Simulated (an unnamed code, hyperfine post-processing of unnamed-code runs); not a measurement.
# From spin density to shift: 7Li in Li3FePCO7

A spin-polarised calculation (DFT, PBEsol+U, plane-wave PAW, default files (PAW set soft_2), collinear spin, scalar-relativistic; the unnamed code) with all Fe moments parallel (S = 2 each) puts a spin density ρ↑ − ρ↓ of -0.001456 e/Å³, counted along the moments, at one Li nucleus (3 Fe through links of 74 to 76° (2), 88 to 95° (2) and 108° (1)). Take g = 2, spin-only moments and Θ = 0 K (a pure Curie law); γ/2π of 7Li is 16.5483 MHz/T.

**Task.** Find the contact field, the hyperfine constant and the contact shift at 320 K and 250 K, supposing that the crystal is a paramagnet with these local moments at both.

1. A spin density ρ_s carries a moment density μB ρ_s, and the contact field is B_c = (2μ₀/3) μB ρ_s. For 1 e/Å³ that is 7.769 T, so B_c = -0.01131 T.

2. With H = A S·I summed over the ions, A = γB_c/(2πS) = 16.5483 × −0.01131 / 2 = -0.0936 MHz.

3. In a field B0 the paramagnet reaches only a fraction of saturation, M/M_sat = g μB (S + 1) B0 / [3 k_B (T − Θ)]. At 320 K this is 4.1982e-03 per tesla, or 3.95 % at 9.4 T.

4. The shift is that fraction of B_c over B0, so B0 drops out: δ = -0.01131 × 4.1982e-03 × 10⁶ = -47 ppm at 320 K.

5. At 250 K it scales by (320 − Θ)/(250 − Θ) = 1.280, to -61 ppm.

6. The sign says that the spin at the nucleus is opposite to the Fe moments, as where spin polarisation outweighs delocalisation. Over this level and the 2 others of the session's ladder with the same moment and an open gap (any hybrids aside), the field runs from -0.0113 to -0.00818 T. Orbital and pseudocontact parts are not included.

The run (unnamed code, SCF and fields at the nuclei, PBEsol+U, spin-polarised, Li3FePCO7, 26 atoms, k-mesh 5×4×3, cutoff 420 eV) took 1.9 min on 4 threads of Arm Neoverse V1, shared host.

[Hosts, paths, dates, database ids (printed as entryN), source tags and the programs' standing remarks are cut or masked in the printed files.]
